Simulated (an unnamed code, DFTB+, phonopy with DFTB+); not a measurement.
# TlSe (Pm-3m): cheap methods against DFT phonons

Wanted: phonons of TlSe (Pm-3m) from tight binding beside DFT, with their cost.

Main program and level: unnamed code; DFT LDA, scalar-relativistic, plane waves, PAW (first level).

## (1) The starting structure

Symmetry: Pm-3m, No. 221, cubic system. The conventional cell has a = 3.753 Å, b = 3.753 Å, c = 3.753 Å, α = 90.00°, β = 90.00°, γ = 90.00°. Tl has 8 Se at 3.25 Å nearest. Nearest to Se lie 8 Tl at 3.25 Å. Farther neighbours and most contacts between anions are not listed.

## (2) A first look

A cheap run with smearing and empty bands tells whether the crystal has a gap, which sets the smearing width and the k meshes later on.

The input, input.yaml:

```yaml
crystal:
  lattice:
    - [3.752654, 0.0, 0.0]
    - [0.0, 3.752654, 0.0]
    - [0.0, 0.0, 3.752654]
  atoms:
    - { symbol: Tl, position: [0.5, 0.5, 0.5] }
    - { symbol: Se, position: [0.0, 0.0, 0.0] }
kpoints:
  mp_grid: { grid: [6, 6, 6] }
hamiltonian:
  xc: lda
scf:
  occupations: { method: gaussian, width: 0.1 }
output:
  forces: true
  stress: true
  eigenvalues: true
```

Command:

```sh
dft run input.yaml --threads 2 --pin off --max-ram 5120MiB --backend cpu --events-out ev --progress --plain --runs-dir out
```

Numbers of over 12 decimals in the logs are rounded to 6 here.

Log:

```text
Engine: dft, x86_64-unknown-linux-gnu
Pseudopotentials: kind: paw
Pseudopotential: Tl, paw, valence charge 13, recommended cutoff 420 eV (normal), Tl.paw
Pseudopotential: Se, paw, valence charge 16, recommended cutoff 420 eV (normal), Se.paw
Functional definition: SPW92
  exchange = slater_x
  correlation = pw_c
Crystal: 2 atoms, lattice volume = 52.846 Å³
Basis set: ecut = 420 eV, 1021 PW (Γ)
Bands: 19, of which v1, the nominal top of the filled ones, is band 15 counted from 1 (14 counted from 0)
Symmetry: 48 space group operations
Space group: Pm-3m (ITA 221), of the structure as read, at distance tolerance 3.8e-5 Å
k-points: 20 of 216
Non-local potential: Tl, projectors of the file, l = 0: 2, l = 1: 2, l = 2: 2, l = 3: 1
Non-local potential: Se, projectors of the file, l = 0: 2, l = 1: 2, l = 2: 3, l = 3: 1
PAW form: soft (Blöchl's): semilocal exchange-correlation on the pseudo side does not see the compensation charge
[...]
E_ewald      = -2953.593915
  E_core_change = 2.075801  (= ΣΔE_core)
  E_smearing   = -0.012775  (= −TS)
  E_closure    = -0.000000  (closes the sum)
  Σ components = -16529.940581   (vs F -16529.940581, Δ=0.00e0)
--- Forces (eV/Å), atoms counted from 1 ---
  atom   1  Tl     0.00000000    -0.00000000    -0.00000000
  atom   2  Se     0.00000000    -0.00000000     0.00000000
  max |Σ_I F_I| component: 5.31e-29 eV/Å
--- Stress (GPa, compression-positive) ---
       -4.646562      -0.000000       0.000000
       -0.000000      -4.646562      -0.000000
        0.000000      -0.000000      -4.646562
  P = ⅓ Tr σ = -4.6466 GPa (-46.466 kbar)
--- Band table (eV; the first three rows and the last of 20) ---
  k-point 0: bands = [... 11 lower, 3.7423, 7.3905, 7.3905, 7.3905, 14.6641, 14.6641, 16.5938, 16.5938]
  k-point 1: bands = [... 11 lower, 3.1815, 7.6057, 7.6113, 7.6113, 14.1492, 14.8157, 15.8530, 15.8530]
  k-point 2: bands = [... 11 lower, 2.1464, 8.1270, 8.1270, 8.3477, 11.8417, 14.4839, 14.4839, 15.2083]
  k-point 19: bands = [... 11 lower, 5.4386, 6.5694, 6.5694, 6.5694, 9.4535, 9.4535, 9.4535, 23.2744]
[key lines of the parts left out:]
SCF converged after 7 iterations
Free energy (F): -16529.940581 eV
Fermi energy:    8.436302 eV
```

Elapsed: 0.29 s, on 2 threads of AMD EPYC 9R45, shared host; peak memory 0.33 GiB.

Numbers from this step:

```yaml
pressure: -4.647 GPa
volume_per_atom: 26.42 Å³
gap_on_the_k_mesh: 0 eV
```

No gap opens on this mesh, so smearing is kept; the start stands at -4.6 GPa.

## (3) Relaxation

Harmonic phonons need atoms free of forces, and the cell at zero pressure is wanted, so the reference level first brings cell and atoms to rest.

input.yaml, the sections that differ from step 2:

```yaml
kpoints:
  mp_grid: { grid: [10, 10, 10] }
relax:
  adjacent_minimum: "off"
  f_tol: 0.005
  max_steps: 80
  cell: { stress_tol: 0.05 }
# crystal, hamiltonian, scf, output: as in step 2
```

Log:

```text
[...]
Crystal: 2 atoms, lattice volume = 52.846 Å³
Basis set: ecut = 420 eV, 1021 PW (Γ)
Bands: 19, of which v1, the nominal top of the filled ones, is band 15 counted from 1 (14 counted from 0)
Symmetry: 48 space group operations
[...]
k-points: 56 of 1000
[...]
SCF iter   1: F=—  HF=-16529.935285 eV  |F-HF|=—  |Δ(HF+E_count)|=         —  Δρ=4.36e-3  dr2=7.07e-3  ethr=1.77e-3  ⟨swp⟩=5.7  Hψ=5125  notcnv=0
[...]
SCF iter   7: F=-16529.931135 eV  HF=-16529.931135 eV  |F-HF|=7.71e-10  |Δ(HF+E_count)|=  2.84e-10  Δρ=3.52e-6  dr2=5.65e-9  ethr=3.45e-10  ⟨swp⟩=3.7  Hψ=3139  notcnv=0
SCF 1 converged in 7 iterations: F = -16529.931135 eV  dr2 = 5.65e-9
[...]
relax step   1: F+E_penalty+E_count = -16529.93113477 eV  Δ(F+E_penalty+E_count) = +0.000e0 eV  max|allowed force component| = 3.188e-29 eV/Å  Δτ_max = 0.0000 Å  P = -4.691 GPa  Ω = 52.846 Å³  (7 SCF iters, dr2 threshold 1.00e-7 eV, accepted)
[...]
relax step   2: F+E_penalty+E_count = -16530.02518032 eV  Δ(F+E_penalty+E_count) = -9.405e-2 eV  max|allowed force component| = 4.201e-29 eV/Å  Δτ_max = 0.0000 Å  P = -0.040 GPa  Ω = 47.278 Å³  energy of the carried Pulay correction = +1.251e-3 eV  (6 SCF iters, dr2 threshold 2.00e-7 eV, accepted)
[...]
relax step   4: F+E_penalty+E_count = -16530.02407786 eV  Δ(F+E_penalty+E_count) = -1.978e-5 eV  max|allowed force component| = 3.287e-30 eV/Å  Δτ_max = 0.0000 Å  P = +0.015 GPa  Ω = 47.224 Å³  energy of the carried Pulay correction = +1.361e-5 eV  (3 SCF iters, dr2 threshold 6.48e-9 eV, accepted)
[...]
relax step   5: F+E_penalty+E_count = -16530.02406115 eV  Δ(F+E_penalty+E_count) = +1.671e-5 eV  max|allowed force component| = 8.375e-30 eV/Å  Δτ_max = 0.0000 Å  P = +0.015 GPa  Ω = 47.224 Å³  stress off target by 1.47e-2 GPa  SCF on the basis re-selected at this cell (its energy is not comparable with the rows above)  (4 SCF iters)
[...]
SCF converged after 4 iterations
Free energy (F): -16530.024061 eV
[...]
Internal energy: -16530.016462 eV  (E = F + TS)
E sigma→0 (E₀):  -16530.020262 eV
Entropy (-TS):   -0.007599 eV (-3.799 meV/atom)
Fermi energy:    10.172747 eV
[...]
--- Stress (GPa, compression-positive) ---
        0.014702      -0.000000       0.000000
       -0.000000       0.014702      -0.000000
        0.000000      -0.000000       0.014702
  P = ⅓ Tr σ = 0.0147 GPa (0.147 kbar)
--- Band table (eV; the first three rows and the last of 56) ---
  k-point 0: bands = [... 11 lower, 5.6659, 8.9229, 8.9229, 8.9229, 16.3663, 16.3663, 19.1805, 19.1805]
  k-point 1: bands = [... 11 lower, 5.3312, 9.0235, 9.0235, 9.0735, 16.4130, 16.5636, 18.7571, 18.7988]
  k-point 2: bands = [... 11 lower, 4.5536, 9.3047, 9.3047, 9.4540, 15.9819, 16.5467, 17.8744, 17.8744]
  k-point 55: bands = [... 11 lower, 7.3886, 8.0895, 8.0895, 8.0895, 10.8563, 10.8563, 10.8563, 26.3081]
--- Relaxed structure (3 steps of the walk, 3 accepted, 2 SCFs on fresh bases) ---
  F+E_penalty+E_count = -16530.02406115 eV   max|allowed force component| = 8.375e-30 eV/Å   (the final SCF, on the basis selected at the relaxed cell)
  cell:  # Å, volume = 47.2239 Å³
    - [3.614548, 0, 0]
    - [0, 3.614548, 0.0]
    - [0, 0.0, 3.614548]
  atoms:
    - { symbol: Tl, position: [0.5, 0.5, 0.5] }
    - { symbol: Se, position: [0, 0, 0] }
```

Elapsed: 2.4 s, on 2 threads; peak memory 0.43 GiB.

Step by step:

| step | energy less that of the first step (eV) | largest force component (eV/Å) | pressure (GPa) | volume (Å³) |
| --- | --- | --- | --- | --- |
| 1 | 0.0000 | 0.0000 | -4.69 | 52.85 |
| 2 | -0.0940 | 0.0000 | -0.04 | 47.28 |
| 3* | -0.0929 | 0.0000 | -0.05 | 47.28 |
| 4 | -0.0929 | 0.0000 | 0.01 | 47.22 |
| 5* | -0.0929 | 0.0000 | 0.01 | 47.22 |

Relaxation steps marked * repeat the geometry before them on a plane-wave basis chosen anew for their cell, so energy and pressure can jump there.

The run keeps the 48 symmetry operations that it works with, so distortions that break them were not tested.

| conventional cell, symmetrised | before | after | change |
| --- | --- | --- | --- |
| a (Å) | 3.753 | 3.615 | -3.7 % |
| b (Å) | 3.753 | 3.615 | -3.7 % |
| c (Å) | 3.753 | 3.615 | -3.7 % |
| volume (Å³/atom) | 26.42 | 23.61 | -10.6 % |

The relaxed structure:

```
Tl Se
1.0
     3.61455    0.00000    0.00000
     0.00000    3.61455    0.00000
     0.00000    0.00000    3.61455
Tl Se
1 1
Direct
  0.50000 0.50000 0.50000
  0.00000 0.00000 0.00000
```

Numbers from this step:

```
pressure        : 0.01470 GPa
volume per atom : 23.61 Å³
```

## (4) Relaxation

The search is taken up again from its last cell.

input.yaml: that of step 3 with these lines changed.

```diff
@@ -2,5 +2,5 @@
   lattice:
-    - [3.752654, 0.0, 0.0]
-    - [0.0, 3.752654, 0.0]
-    - [0.0, 0.0, 3.752654]
+    - [3.614548224, 0.0, 0.0]
+    - [0.0, 3.614548224, 0.0]
+    - [0.0, 0.0, 3.614548224]
   atoms:
```

Log:

```text
[...]
Crystal: 2 atoms, lattice volume = 47.224 Å³
Basis set: ecut = 420 eV, 925 PW (Γ)
Bands: 19, of which v1, the nominal top of the filled ones, is band 15 counted from 1 (14 counted from 0)
Symmetry: 48 space group operations
[...]
k-points: 56 of 1000
[...]
SCF iter   1: F=—  HF=-16530.028078 eV  |F-HF|=—  |Δ(HF+E_count)|=         —  Δρ=4.69e-3  dr2=6.80e-3  ethr=1.77e-3  ⟨swp⟩=5.9  Hψ=5180  notcnv=0
[...]
SCF iter   7: F=-16530.024061 eV  HF=-16530.024061 eV  |F-HF|=1.10e-9  |Δ(HF+E_count)|=   1.15e-7  Δρ=4.81e-6  dr2=8.93e-9  ethr=3.45e-10  ⟨swp⟩=4.7  Hψ=3778  notcnv=0
SCF 1 converged in 7 iterations: F = -16530.024061 eV  dr2 = 8.93e-9
[...]
relax step   1: F+E_penalty+E_count = -16530.02406115 eV  Δ(F+E_penalty+E_count) = +0.000e0 eV  max|allowed force component| = 1.686e-28 eV/Å  Δτ_max = 0.0000 Å  P = +0.015 GPa  Ω = 47.224 Å³  (7 SCF iters, dr2 threshold 1.00e-7 eV, accepted)
[...]
SCF 2 converged in 5 iterations: F = -16530.024061 eV  dr2 = 1.51e-12
relax step   2: F+E_penalty+E_count = -16530.02406115 eV  Δ(F+E_penalty+E_count) = +1.855e-10 eV  max|allowed force component| = 2.850e-28 eV/Å  Δτ_max = 0.0000 Å  P = +0.015 GPa  Ω = 47.224 Å³  stress off target by 1.47e-2 GPa  SCF on the basis re-selected at this cell (its energy is not comparable with the rows above)  (5 SCF iters)
[...]
SCF converged after 5 iterations
Free energy (F): -16530.024061 eV
[...]
Internal energy: -16530.016462 eV  (E = F + TS)
E sigma→0 (E₀):  -16530.020262 eV
Entropy (-TS):   -0.007599 eV (-3.799 meV/atom)
Fermi energy:    10.172747 eV
[...]
--- Stress (GPa, compression-positive) ---
        0.014700      -0.000000       0.000000
        0.000000       0.014700       0.000000
        0.000000       0.000000       0.014700
  P = ⅓ Tr σ = 0.0147 GPa (0.147 kbar)
--- Band table (eV; the first three rows and the last of 56) ---
  k-point 0: bands = [... 11 lower, 5.6659, 8.9229, 8.9229, 8.9229, 16.3663, 16.3663, 19.1805, 19.1805]
  k-point 1: bands = [... 11 lower, 5.3312, 9.0235, 9.0235, 9.0735, 16.4130, 16.5636, 18.7571, 18.7988]
  k-point 2: bands = [... 11 lower, 4.5536, 9.3047, 9.3047, 9.4540, 15.9819, 16.5467, 17.8744, 17.8744]
  k-point 55: bands = [... 11 lower, 7.3886, 8.0895, 8.0895, 8.0895, 10.8563, 10.8563, 10.8563, 26.3081]
--- Relaxed structure (1 steps of the walk, 1 accepted, 1 SCFs on fresh bases) ---
[...]
cell:  # Å, volume = 47.2239 Å³
    - [3.614548224, 0.0, 0.0]
    - [0.0, 3.614548224, 0.0]
    - [0.0, 0.0, 3.614548224]
  atoms:
    - { symbol: Tl, position: [0.500000, 0.500000, 0.500000] }
    - { symbol: Se, position: [0.0, 0.0, 0.0] }
```

It took 1.1 s on 2 threads; peak memory 0.42 GiB; 2 s of CPU time.

Little changed from the start: no atom moved by 0.005 Å and no cell edge by 0.1 %.

## (5) Tight relaxation

Linear response wants forces and stress near zero, so the relaxation is tightened. Mesh or smearing change with it, which can move the cell a little.

input.yaml, the sections that differ from step 4:

```yaml
kpoints:
  mp_grid: { grid: [12, 12, 12] }
scf:
  occupations: { method: methfessel_paxton, width: 0.15 }
relax:
  adjacent_minimum: "off"
  f_tol: 0.001
  max_steps: 60
  cell: { stress_tol: 0.01 }
# crystal, hamiltonian, output: as in step 4
```

Log:

```text
[...]
Crystal: 2 atoms, lattice volume = 47.224 Å³
Basis set: ecut = 420 eV, 925 PW (Γ)
Bands: 19, of which v1, the nominal top of the filled ones, is band 15 counted from 1 (14 counted from 0)
Symmetry: 48 space group operations
[...]
k-points: 84 of 1728
[...]
SCF iter   1: F=—  HF=-16530.030084 eV  |F-HF|=—  |Δ(HF+E_count)|=         —  Δρ=4.84e-3  dr2=9.26e-3  ethr=1.77e-3  ⟨swp⟩=5.6  Hψ=7668  notcnv=0
[...]
SCF iter   6: F=-16530.025049 eV  HF=-16530.025049 eV  |F-HF|=8.33e-8  |Δ(HF+E_count)|=   8.12e-8  S|Δr|=    0.00e0  Δρ=1.12e-5  dr2=6.12e-8  ethr=3.45e-10  ⟨swp⟩=3.4  Hψ=6623  notcnv=0
SCF 1 converged in 6 iterations: F = -16530.025049 eV  dr2 = 6.12e-8
[...]
relax step   1: F+E_penalty+E_count = -16530.02504892 eV  Δ(F+E_penalty+E_count) = +0.000e0 eV  max|allowed force component| = 2.630e-28 eV/Å  Δτ_max = 0.0000 Å  P = -0.212 GPa  Ω = 47.224 Å³  (6 SCF iters, dr2 threshold 1.00e-7 eV, accepted)
[...]
relax step   2: F+E_penalty+E_count = -16530.02521427 eV  Δ(F+E_penalty+E_count) = -1.654e-4 eV  max|allowed force component| = 1.874e-30 eV/Å  Δτ_max = 0.0000 Å  P = +0.059 GPa  Ω = 46.999 Å³  energy of the carried Pulay correction = +5.680e-5 eV  (3 SCF iters, dr2 threshold 1.12e-7 eV, accepted)
[...]
relax step   4: F+E_penalty+E_count = -16530.02516140 eV  Δ(F+E_penalty+E_count) = +4.947e-5 eV  max|allowed force component| = 1.897e-29 eV/Å  Δτ_max = 0.0000 Å  P = -0.000 GPa  Ω = 47.047 Å³  stress off target by 2.39e-4 GPa  SCF on the basis re-selected at this cell (its energy is not comparable with the rows above)  (6 SCF iters)
[...]
SCF converged after 6 iterations
Stability not checked: this state was not tested for a lower state beside it, because cold or Methfessel-Paxton smearing, or corrected tetrahedra, fill the levels in a way that the test cannot read (fill_not_monotonic; see scf.lower_state_search)
Free energy (F): -16530.025161 eV
[...]
Internal energy: -16530.023906 eV  (E = F + TS)
E sigma→0 (E₀):  -16530.024848 eV
Entropy (-TS):   -0.001256 eV (-0.628 meV/atom)
Fermi energy:    10.270219 eV
[...]
--- Stress (GPa, compression-positive) ---
       -0.000239      -0.000000       0.000000
       -0.000000      -0.000239       0.000000
        0.000000       0.000000      -0.000239
  P = ⅓ Tr σ = -0.0002 GPa (-0.002 kbar)
--- Band table (eV; the first three rows and the last of 84) ---
  k-point 0: bands = [... 11 lower, 5.7287, 8.9930, 8.9930, 8.9930, 16.4296, 16.4296, 19.2678, 19.2678]
  k-point 1: bands = [... 11 lower, 5.4887, 9.0638, 9.0638, 9.1001, 16.4620, 16.5954, 18.9297, 18.9960]
  k-point 2: bands = [... 11 lower, 4.8929, 9.2665, 9.2665, 9.3781, 16.4250, 16.5565, 18.2957, 18.2957]
  k-point 83: bands = [... 11 lower, 7.4371, 8.1591, 8.1591, 8.1591, 10.8978, 10.8978, 10.8978, 26.4254]
--- Relaxed structure (3 steps of the walk, 3 accepted, 1 SCFs on fresh bases) ---
[...]
cell:  # Å, volume = 47.0473 Å³
    - [3.610035, 0, 0]
    - [0, 3.610035, 0.0]
    - [0, 0.0, 3.610035]
  atoms:
    - { symbol: Tl, position: [0.5, 0.5, 0.5] }
    - { symbol: Se, position: [0, 0, 0] }
```

Run time: 2.5 s. Hardware: 2 threads; peak memory 0.45 GiB; 4.6 s of CPU time.

Relaxation path:

| step | energy less that of the first step (eV) | largest force component (eV/Å) | pressure (GPa) | volume (Å³) |
| --- | --- | --- | --- | --- |
| 1 | 0.0000 | 0.0000 | -0.21 | 47.22 |
| 2 | -0.0002 | 0.0000 | 0.06 | 47.00 |
| 3 | -0.0002 | 0.0000 | 0.00 | 47.05 |
| 4* | -0.0001 | 0.0000 | 0.00 | 47.05 |

Relaxation steps marked * repeat the geometry before them on a plane-wave basis chosen anew for their cell, so energy and pressure can jump there.

Forces are held to the 48 operations that the run works with; a distortion that breaks them can't arise in this run.

| conventional cell, symmetrised | before | after | change |
| --- | --- | --- | --- |
| a (Å) | 3.615 | 3.610 | -0.1 % |
| b (Å) | 3.615 | 3.610 | -0.1 % |
| c (Å) | 3.615 | 3.610 | -0.1 % |
| volume (Å³/atom) | 23.61 | 23.52 | -0.4 % |

The relaxed structure:

```xyz
2
Lattice="3.6100 0.0000 0.0000 0.0000 3.6100 0.0000 0.0000 0.0000 3.6100" Properties=species:S:1:pos:R:3 pbc="T T T"
Tl    1.8050    1.8050    1.8050
Se    0.0000    0.0000    0.0000
```

Numbers from this step:

```yaml
pressure: -2.39e-4 GPa
volume_per_atom: 23.52 Å³
```

The pressure is down to 2.4e-4 GPa, small enough for phonons.

(Part 1 of 4 ends here.)

[Host names and launcher messages were left out of these logs when they were recorded.]

[Logs are printed without paths, hosts, clocks, repeated set-up lines and the standing remarks that a program may print on its own settings, such as how far it seeks lower states.]

[Hosts, paths, dates, database ids (printed as entryN), source tags and the programs' standing remarks are cut or masked in the printed files.]
